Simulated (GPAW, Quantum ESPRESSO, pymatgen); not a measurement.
# How much do settings and programs move the PBE cell of Titanium?

A determination of Titanium (Acta Geologica Sinica 87 1275 2013; from the Crystallography Open Database) has the symmetry P6_3/mmc by its coordinates and, in the standard setting, a = 2.9500 Å, c = 4.6860 Å; the temperature isn't stated. Of 1 other database entry left by a screen for date, conditions and known doubts (one for each paper, copies merged, outliers from papers on other subjects dropped), 1 agrees within 0.3 % on the edges; its volume differs by -0.1 %. An edge of 2.9536 Å at 298 K is reported in arxiv:2402.07147. The database also has entries of this formula in Im-3m, Fm-3m and P6/mmm, which weren't examined. The calculations give a static lattice, without the thermal and zero-point expansion that the measured cell holds, so a cell somewhat smaller than measured can be the better one. Before PBE is judged against this, how far do numerical settings and the program move its result?

Program: Quantum ESPRESSO 7.5. Level of theory: plane-wave DFT, scalar-relativistic, without spin-orbit coupling; levels PBE, program as each step says. Results are calculated unless marked as measured.

**1. The starting structure**

Symmetry: P6_3/mmc, No. 194, hexagonal system. The conventional cell has a = 2.950 Å, b = 2.950 Å, c = 4.686 Å, α = 90.00°, β = 90.00°, γ = 120.00°. Ti has 12 Ti at 2.90 to 2.95 Å nearest.

**2. PBE, the base run (Quantum ESPRESSO, GBRV 1.5 ultrasoft)**

The work starts with PBE at the base settings of this series. The cutoff is 544 eV.

The input, pw.in:

```
&control
  calculation = 'vc-relax'
  pseudo_dir = './'
  outdir = './tmp'
  disk_io = 'none'
  tstress = .true.
  tprnfor = .true.
  forc_conv_thr = 3.89e-04
  etot_conv_thr = 1.0e-4
  nstep = 60
/
&system
  ibrav = 0
  nat = 2
  ntyp = 1
  ecutwfc = 40
  ecutrho = 240
  occupations = 'smearing'
  smearing = 'fd'
  degauss = 0.00367
/
&electrons
  conv_thr = 1.0e-08
  mixing_beta = 0.4
  electron_maxstep = 120
/
&ions
/
&cell
  press_conv_thr = 0.15
/
ATOMIC_SPECIES
  Ti 47.867 ti_pbe_v1.4.uspp.F.UPF
CELL_PARAMETERS angstrom
  2.95000000 0.00000000 0.00000000
  -1.47500000 2.55477494 0.00000000
  0.00000000 0.00000000 4.68600000
ATOMIC_POSITIONS crystal
  Ti 0.33333333 0.66666667 0.25000000
  Ti 0.66666667 0.33333333 0.75000000
K_POINTS automatic
  13 13 7 0 0 0
```

Started as:

```sh
OMP_NUM_THREADS=1 mpirun -n 4 pw.x -nk 4 -in pw.in > pw.x.log
```

What it wrote:

```text
Program PWSCF v.7.5 starts

     This program is part of the open-source Quantum ESPRESSO suite
     for quantum simulation of materials; please cite
         "P. Giannozzi et al., J. Phys.:Condens. Matter 21 395502 (2009);
         "P. Giannozzi et al., J. Phys.:Condens. Matter 29 465901 (2017);
         "P. Giannozzi et al., J. Chem. Phys. 152 154105 (2020);
          URL
     in publications or presentations arising from this work. More details at

     Parallel version (MPI & OpenMP), running on       4 processor cores
     Number of MPI processes:                 4
     Threads/MPI process:                     1

     MPI processes distributed on     1 nodes
     96209 MiB available memory on the printing compute node when the environment starts

     Current dimensions of program PWSCF are:
     Max number of different atomic species (ntypx) = 10
     Max number of k-points (npk) =  40000
     Max angular momentum in pseudopotentials (lmaxx) =  4
     Message from routine setup:
     using ibrav=0 with symmetry is DISCOURAGED, use correct ibrav instead

     K-points division:     npool     =       4
     Subspace diagonalization in iterative solution of the eigenvalue problem:
     a serial algorithm will be used

     G-vector sticks info
     --------------------
     sticks:   dense  smooth     PW     G-vecs:    dense   smooth      PW
     Sum         511     349    109                14989     8147    1411

     Using Slab Decomposition

     bravais-lattice index     =            0
     lattice parameter (alat)  =       5.5747  a.u.
     unit-cell volume          =     238.3272 (a.u.)^3
     number of atoms/cell      =            2
     number of atomic types    =            1
     number of electrons       =        24.00
     number of Kohn-Sham states=           16
     kinetic-energy cutoff     =      40.0000  Ry
     charge density cutoff     =     240.0000  Ry
     scf convergence threshold =      1.0E-08
     mixing beta               =       0.4000
     number of iterations used =            8  plain     mixing
     energy convergence thresh.=      1.0E-04
     force convergence thresh. =      3.9E-04
     press convergence thresh. =      1.5E-01
     Exchange-correlation=  SLA  PW   PBX  PBC
                           (   1   4   3   4   0   0   0)
     nstep                     =           60

     celldm(1)=   5.574692  celldm(2)=   0.000000  celldm(3)=   0.000000
     celldm(4)=   0.000000  celldm(5)=   0.000000  celldm(6)=   0.000000

     crystal axes: (cart. coord. in units of alat)
               a(1) = (   1.000000   0.000000   0.000000 )
               a(2) = (  -0.500000   0.866025   0.000000 )
               a(3) = (   0.000000   0.000000   1.588475 )

     reciprocal axes: (cart. coord. in units 2 pi/alat)
               b(1) = (  1.000000  0.577350 -0.000000 )
               b(2) = (  0.000000  1.154701  0.000000 )
               b(3) = (  0.000000 -0.000000  0.629535 )

     PseudoPot. # 1 for Ti read from file:
     ./ti_pbe_v1.4.uspp.F.UPF
     Pseudo is Ultrasoft + core correction, Zval = 12.0
     Generated by new atomic code, or converted to UPF format
     Using radial grid of  851 points,  6 beta functions with:
                l(1) =   0
                l(2) =   0
                l(3) =   1
                l(4) =   1
                l(5) =   2
                l(6) =   2
     Q(r) pseudized with  6 coefficients,  rinner =    1.000   1.000   1.000
                                                       1.000   1.000

     atomic species   valence    mass     pseudopotential
     Ti               12.00    47.86700     Ti( 1.00)

     24 Sym. Ops., with inversion, found (12 have fractional translation)

   Cartesian axes

     site n.     atom                  positions (alat units)
         1        Ti     tau(   1) = (  -0.0000000   0.5773503   0.3971186  )
         2        Ti     tau(   2) = (   0.5000000   0.2886751   1.1913559  )

     number of k points=    84  Fermi-Dirac smearing, width (Ry)=  0.0037
     [... k-point list left out ...]

     Dense  grid:    14989 G-vectors     FFT dimensions: (  27,  27,  48)

     Smooth grid:     8147 G-vectors     FFT dimensions: (  24,  24,  36)

     Estimated max dynamical RAM per process >      28.68 MB

     Estimated total dynamical RAM >     103.73 MB

     Check: negative core charge=   -0.000010

     Initial potential from superposition of free atoms

     starting charge      21.9999, renormalised to      24.0000

     negative rho (up, down):  3.356E-03 0.000E+00
     Starting wfcs are   20 randomized atomic wfcs

     total cpu time spent up to now is        0.6 secs

     per-process dynamical memory:    20.1 Mb

     Self-consistent Calculation

     iteration #  1     ecut=    40.00 Ry     beta= 0.40
     Davidson diagonalization with overlap
     ethr =  1.00E-02,  avg # of iterations =  3.8

     negative rho (up, down):  3.388E-03 0.000E+00

     total cpu time spent up to now is        1.3 secs

     total energy              =    -238.31137425 Ry
     estimated scf accuracy    <       1.26498479 Ry

     iteration #  2     ecut=    40.00 Ry     beta= 0.40
     Davidson diagonalization with overlap
     ethr =  5.27E-03,  avg # of iterations =  2.0

[...]
kinetic-energy cutoff     =      40.0000  Ry
     charge density cutoff     =     240.0000  Ry
     scf convergence threshold =      1.0E-10
     mixing beta               =       0.4000
     number of iterations used =            8  plain     mixing
     press convergence thresh. =      1.5E-01
     Exchange-correlation=  SLA  PW   PBX  PBC
                           (   1   4   3   4   0   0   0)

     celldm(1)=   5.574692  celldm(2)=   0.000000  celldm(3)=   0.000000
     celldm(4)=   0.000000  celldm(5)=   0.000000  celldm(6)=   0.000000

     crystal axes: (cart. coord. in units of alat)
               a(1) = (   0.996021   0.000000   0.000000 )
               a(2) = (  -0.498010   0.862579   0.000000 )
               a(3) = (  -0.000000  -0.000000   1.577173 )

     reciprocal axes: (cart. coord. in units 2 pi/alat)
               b(1) = (  1.003995  0.579657  0.000000 )
               b(2) = ( -0.000000  1.159314  0.000000 )
               b(3) = ( -0.000000 -0.000000  0.634046 )

     PseudoPot. # 1 for Ti read from file:
     ./ti_pbe_v1.4.uspp.F.UPF
     Pseudo is Ultrasoft + core correction, Zval = 12.0
     Generated by new atomic code, or converted to UPF format
     Using radial grid of  851 points,  6 beta functions with:
                l(1) =   0
                l(2) =   0
                l(3) =   1
                l(4) =   1
                l(5) =   2
                l(6) =   2
     Q(r) pseudized with  6 coefficients,  rinner =    1.000   1.000   1.000
                                                       1.000   1.000

     atomic species   valence    mass     pseudopotential
     Ti               12.00    47.86700     Ti( 1.00)

     24 Sym. Ops., with inversion, found (12 have fractional translation)

   Cartesian axes

     site n.     atom                  positions (alat units)
         1        Ti     tau(   1) = (  -0.0000000   0.5750528   0.3942931  )
         2        Ti     tau(   2) = (   0.4980104   0.2875264   1.1828794  )

     number of k points=    84  Fermi-Dirac smearing, width (Ry)=  0.0037
     [... k-point list left out ...]

     Dense  grid:    14797 G-vectors     FFT dimensions: (  27,  27,  48)

     Smooth grid:     8075 G-vectors     FFT dimensions: (  24,  24,  36)

     Estimated max dynamical RAM per process >      28.47 MB

     Estimated total dynamical RAM >     103.06 MB

     Check: negative core charge=   -0.000010

     Initial potential from superposition of free atoms

     starting charge      21.9999, renormalised to      24.0000

[...]
Starting wfcs are   20 randomized atomic wfcs

[...]
per-process dynamical memory:    33.1 Mb

     Self-consistent Calculation

[...]
c_bands:  1 eigenvalues not converged
     c_bands:  3 eigenvalues not converged
     c_bands:  1 eigenvalues not converged
     c_bands:  1 eigenvalues not converged
[...]
total energy              =    -238.50171569 Ry
[...]
iteration #  9     ecut=    40.00 Ry     beta= 0.40
     Davidson diagonalization with overlap
     ethr =  2.28E-09,  avg # of iterations =  2.5

[...]
total cpu time spent up to now is       34.3 secs

     total energy              =    -238.50171580 Ry
     estimated scf accuracy    <       0.00000002 Ry

     iteration # 10     ecut=    40.00 Ry     beta= 0.40
     Davidson diagonalization with overlap
     ethr =  7.65E-11,  avg # of iterations =  4.5

[...]
total cpu time spent up to now is       34.9 secs

     total energy              =    -238.50171581 Ry
     estimated scf accuracy    <       0.00000002 Ry

     iteration # 11     ecut=    40.00 Ry     beta= 0.40
     Davidson diagonalization with overlap
     ethr =  7.65E-11,  avg # of iterations =  2.1

     negative rho (up, down):  2.427E-03 0.000E+00

     total cpu time spent up to now is       35.4 secs

     total energy              =    -238.50171581 Ry
     estimated scf accuracy    <          1.3E-09 Ry

     iteration # 12     ecut=    40.00 Ry     beta= 0.40
     Davidson diagonalization with overlap
     ethr =  5.61E-12,  avg # of iterations =  4.4

     negative rho (up, down):  2.427E-03 0.000E+00

     total cpu time spent up to now is       36.1 secs

     total energy              =    -238.50171581 Ry
     estimated scf accuracy    <          7.8E-10 Ry

     iteration # 13     ecut=    40.00 Ry     beta= 0.40
     Davidson diagonalization with overlap
     ethr =  3.23E-12,  avg # of iterations =  2.0

     negative rho (up, down):  2.427E-03 0.000E+00

     total cpu time spent up to now is       36.6 secs

     End of self-consistent calculation
     [... eigenvalues left out ...]
     the Fermi energy is    13.3889 ev

!    total energy              =    -238.50171581 Ry
     estimated scf accuracy    <          6.9E-11 Ry
     smearing contrib. (-TS)   =      -0.00131968 Ry
     internal energy E=F+TS    =    -238.50039613 Ry

     The total energy is F=E-TS. E is the sum of the following terms:
     one-electron contribution =     -81.08954837 Ry
     hartree contribution      =      48.52447721 Ry
     xc contribution           =     -36.07443898 Ry
     ewald contribution        =    -169.86088600 Ry

     convergence has been achieved in  13 iterations

     negative rho (up, down):  2.427E-03 0.000E+00

     Forces acting on atoms (cartesian axes, Ry/au):

     atom    1 type  1   force =     0.00000000    0.00000000    0.00000000
     atom    2 type  1   force =    -0.00000000   -0.00000000   -0.00000000

     Total force =     0.000000     Total SCF correction =     0.000000

     Computing stress (Cartesian axis) and pressure

     negative rho (up, down):  2.427E-03 0.000E+00
          total   stress  (Ry/bohr**3)                   (kbar)     P=       -0.08
  -0.00000052  -0.00000000   0.00000000           -0.08       -0.00        0.00
  -0.00000000  -0.00000052   0.00000000           -0.00       -0.08        0.00
   0.00000000   0.00000000  -0.00000067            0.00        0.00       -0.10

     Message from routine punch:
     Nothing written, as per user request (disk_io='none')

     [... timings left out ...]
=------------------------------------------------------------------------------=
   JOB DONE.
=------------------------------------------------------------------------------=
```

It took 37 s on 4 MPI ranks of Arm Neoverse V1, shared host; peak memory 0.26 GiB.

The steps of the relaxation:

```csv
step,energy less that of the first step (eV),largest force (eV/Å),volume (Å³)
1,0.0000,0.0000,35.32
2,-0.0023,0.0000,35.02
3,-0.0029,0.0000,34.78
4,-0.0029,0.0000,34.78
5,-0.0029,0.0000,34.78
6,-0.0029,0.0000,34.79
7,-0.0029,0.0000,34.79
8,-0.0028,0.0000,34.79
```

```csv
"conventional cell, symmetrised",before,after,change
a (Å),2.950,2.938,-0.4 %
b (Å),2.950,2.938,-0.4 %
c (Å),4.686,4.653,-0.7 %
volume (Å³/atom),17.66,17.39,-1.5 %
```

Final coordinates:

```xyz
2
Lattice="2.9383 0.0000 0.0000 -1.4691 2.5446 0.0000 0.0000 0.0000 4.6527" Properties=species:S:1:pos:R:3 pbc="T T T"
Ti    0.0000    1.6964    1.1632
Ti    1.4691    0.8482    3.4895
```

Quantum ESPRESSO ends a cell relaxation with one calculation on a basis chosen anew, whose energy isn't comparable with those of the walk. The program keeps the symmetry of the start, so no distortion to lower symmetry was tested.

Conventional cell: a = 2.9383 Å (-0.40 %), c = 4.6527 Å (-0.71 %); volume 17.393 Å³ an atom.

PBE: volume error -1.5 %.

**3. PBE, k-mesh 6×6×4**

This run takes the base input with another k-mesh, to see whether the cell has converged in Brillouin-zone sampling.

Edit pw.in of step 2 so:

```diff
@@ -41,2 +41,2 @@
 K_POINTS automatic
-  13 13 7 0 0 0
+  6 6 4 0 0 0
```

What it wrote:

```text
[banner, memory and clock lines left out]
Program PWSCF v.7.5 starts

          URL

     Message from routine setup:
     using ibrav=0 with symmetry is DISCOURAGED, use correct ibrav instead

     G-vector sticks info

     bravais-lattice index     =            0
     lattice parameter (alat)  =       5.5747  a.u.
     unit-cell volume          =     238.3272 (a.u.)^3
     number of atoms/cell      =            2
[...]
Computing stress (Cartesian axis) and pressure

     negative rho (up, down):  2.423E-03 0.000E+00
          total   stress  (Ry/bohr**3)                   (kbar)     P=        0.07
[...]
-0.00000000   0.00000044   0.00000000           -0.00        0.07        0.00
   0.00000000   0.00000000   0.00000054            0.00        0.00        0.08

     Message from routine punch:
     Nothing written, as per user request (disk_io='none')

     [... timings left out ...]
[key lines of the parts left out:]
!    total energy              =    -238.50089509 Ry
the Fermi energy is    13.4458 ev
convergence has been achieved in  13 iterations
```

It took 14 s on 4 MPI ranks; peak memory 0.24 GiB.

Conventional cell: a = 2.9268 Å (-0.79 %), c = 4.6891 Å (+0.07 %); volume 17.393 Å³ an atom.

PBE, k-mesh 6×6×4: volume error -1.5 %, against -1.5 % for PBE; the edges move by 0.78 % at most.

**4. PBE, cutoff 735 eV**

This run takes the base input with another plane-wave cutoff, for wavefunctions and density alike. Stress converges more slowly with the basis than energy does, so cells feel a low cutoff first.

Edit pw.in of step 3 so:

```diff
@@ -15,4 +15,4 @@
   ntyp = 1
-  ecutwfc = 40
-  ecutrho = 240
+  ecutwfc = 54
+  ecutrho = 324
   occupations = 'smearing'
@@ -41,2 +41,2 @@
 K_POINTS automatic
-  6 6 4 0 0 0
+  13 13 7 0 0 0
```

What it wrote:

```text
[banner, memory and clock lines left out]
Program PWSCF v.7.5 starts

          URL

     Message from routine setup:
     using ibrav=0 with symmetry is DISCOURAGED, use correct ibrav instead

     G-vector sticks info

     bravais-lattice index     =            0
     lattice parameter (alat)  =       5.5747  a.u.
     unit-cell volume          =     238.3272 (a.u.)^3
     number of atoms/cell      =            2
[...]
Computing stress (Cartesian axis) and pressure

     negative rho (up, down):  1.320E-03 0.000E+00
          total   stress  (Ry/bohr**3)                   (kbar)     P=        0.05
[...]
-0.00000000   0.00000033   0.00000000           -0.00        0.05        0.00
   0.00000000   0.00000000   0.00000036            0.00        0.00        0.05

     Message from routine punch:
     Nothing written, as per user request (disk_io='none')

     [... timings left out ...]
[key lines of the parts left out:]
!    total energy              =    -238.50183497 Ry
the Fermi energy is    13.3887 ev
convergence has been achieved in  13 iterations
```

The job ended after 58 s (4 MPI ranks; peak memory 0.31 GiB).

Conventional cell: a = 2.9383 Å (-0.40 %), c = 4.6526 Å (-0.71 %); volume 17.393 Å³ an atom.

PBE, cutoff 735 eV: volume error -1.5 %, against -1.5 % for PBE; the edges move by 0.00 % at most.

**5. PBE, cutoff 408 eV**

This run takes the base input with another plane-wave cutoff, for wavefunctions and density alike. Stress converges more slowly with the basis than energy does, so cells feel a low cutoff first.

Edit pw.in of step 4 so:

```diff
@@ -15,4 +15,4 @@
   ntyp = 1
-  ecutwfc = 54
-  ecutrho = 324
+  ecutwfc = 30
+  ecutrho = 180
   occupations = 'smearing'
```

What it wrote:

```text
[banner, memory and clock lines left out]
Program PWSCF v.7.5 starts

          URL

     Message from routine setup:
     using ibrav=0 with symmetry is DISCOURAGED, use correct ibrav instead

     G-vector sticks info

     bravais-lattice index     =            0
     lattice parameter (alat)  =       5.5747  a.u.
     unit-cell volume          =     238.3272 (a.u.)^3
     number of atoms/cell      =            2
[...]
Computing stress (Cartesian axis) and pressure

     negative rho (up, down):  3.351E-03 0.000E+00
          total   stress  (Ry/bohr**3)                   (kbar)     P=       -1.88
[...]
0.00000000  -0.00001242  -0.00000000            0.00       -1.83       -0.00
   0.00000000   0.00000000  -0.00001359            0.00        0.00       -2.00

     Message from routine punch:
     Nothing written, as per user request (disk_io='none')

     [... timings left out ...]
[key lines of the parts left out:]
!    total energy              =    -238.50003182 Ry
the Fermi energy is    13.5071 ev
convergence has been achieved in  12 iterations
```

It took 17 s on 4 MPI ranks; peak memory 0.23 GiB; 67 s of CPU time.

Conventional cell: a = 2.9303 Å (-0.67 %), c = 4.6438 Å (-0.90 %); volume 17.266 Å³ an atom.

The last calculation, on a fresh basis, leaves -0.19 GPa. That residue limits the comparison, and a cutoff test may show a larger error.

PBE, cutoff 408 eV: volume error -2.2 %, against -1.5 % for PBE; the edges move by 0.27 % at most.

(Continued in part 2 of 2.)

[Logs are printed without paths, hosts, clocks, repeated set-up lines and the standing remarks that a program may print on its own settings, such as how far it seeks lower states.]

[Hosts, paths, dates, database ids (printed as entryN), source tags and the programs' standing remarks are cut or masked in the printed files.]

[Quantum ESPRESSO's closing line is left out.]
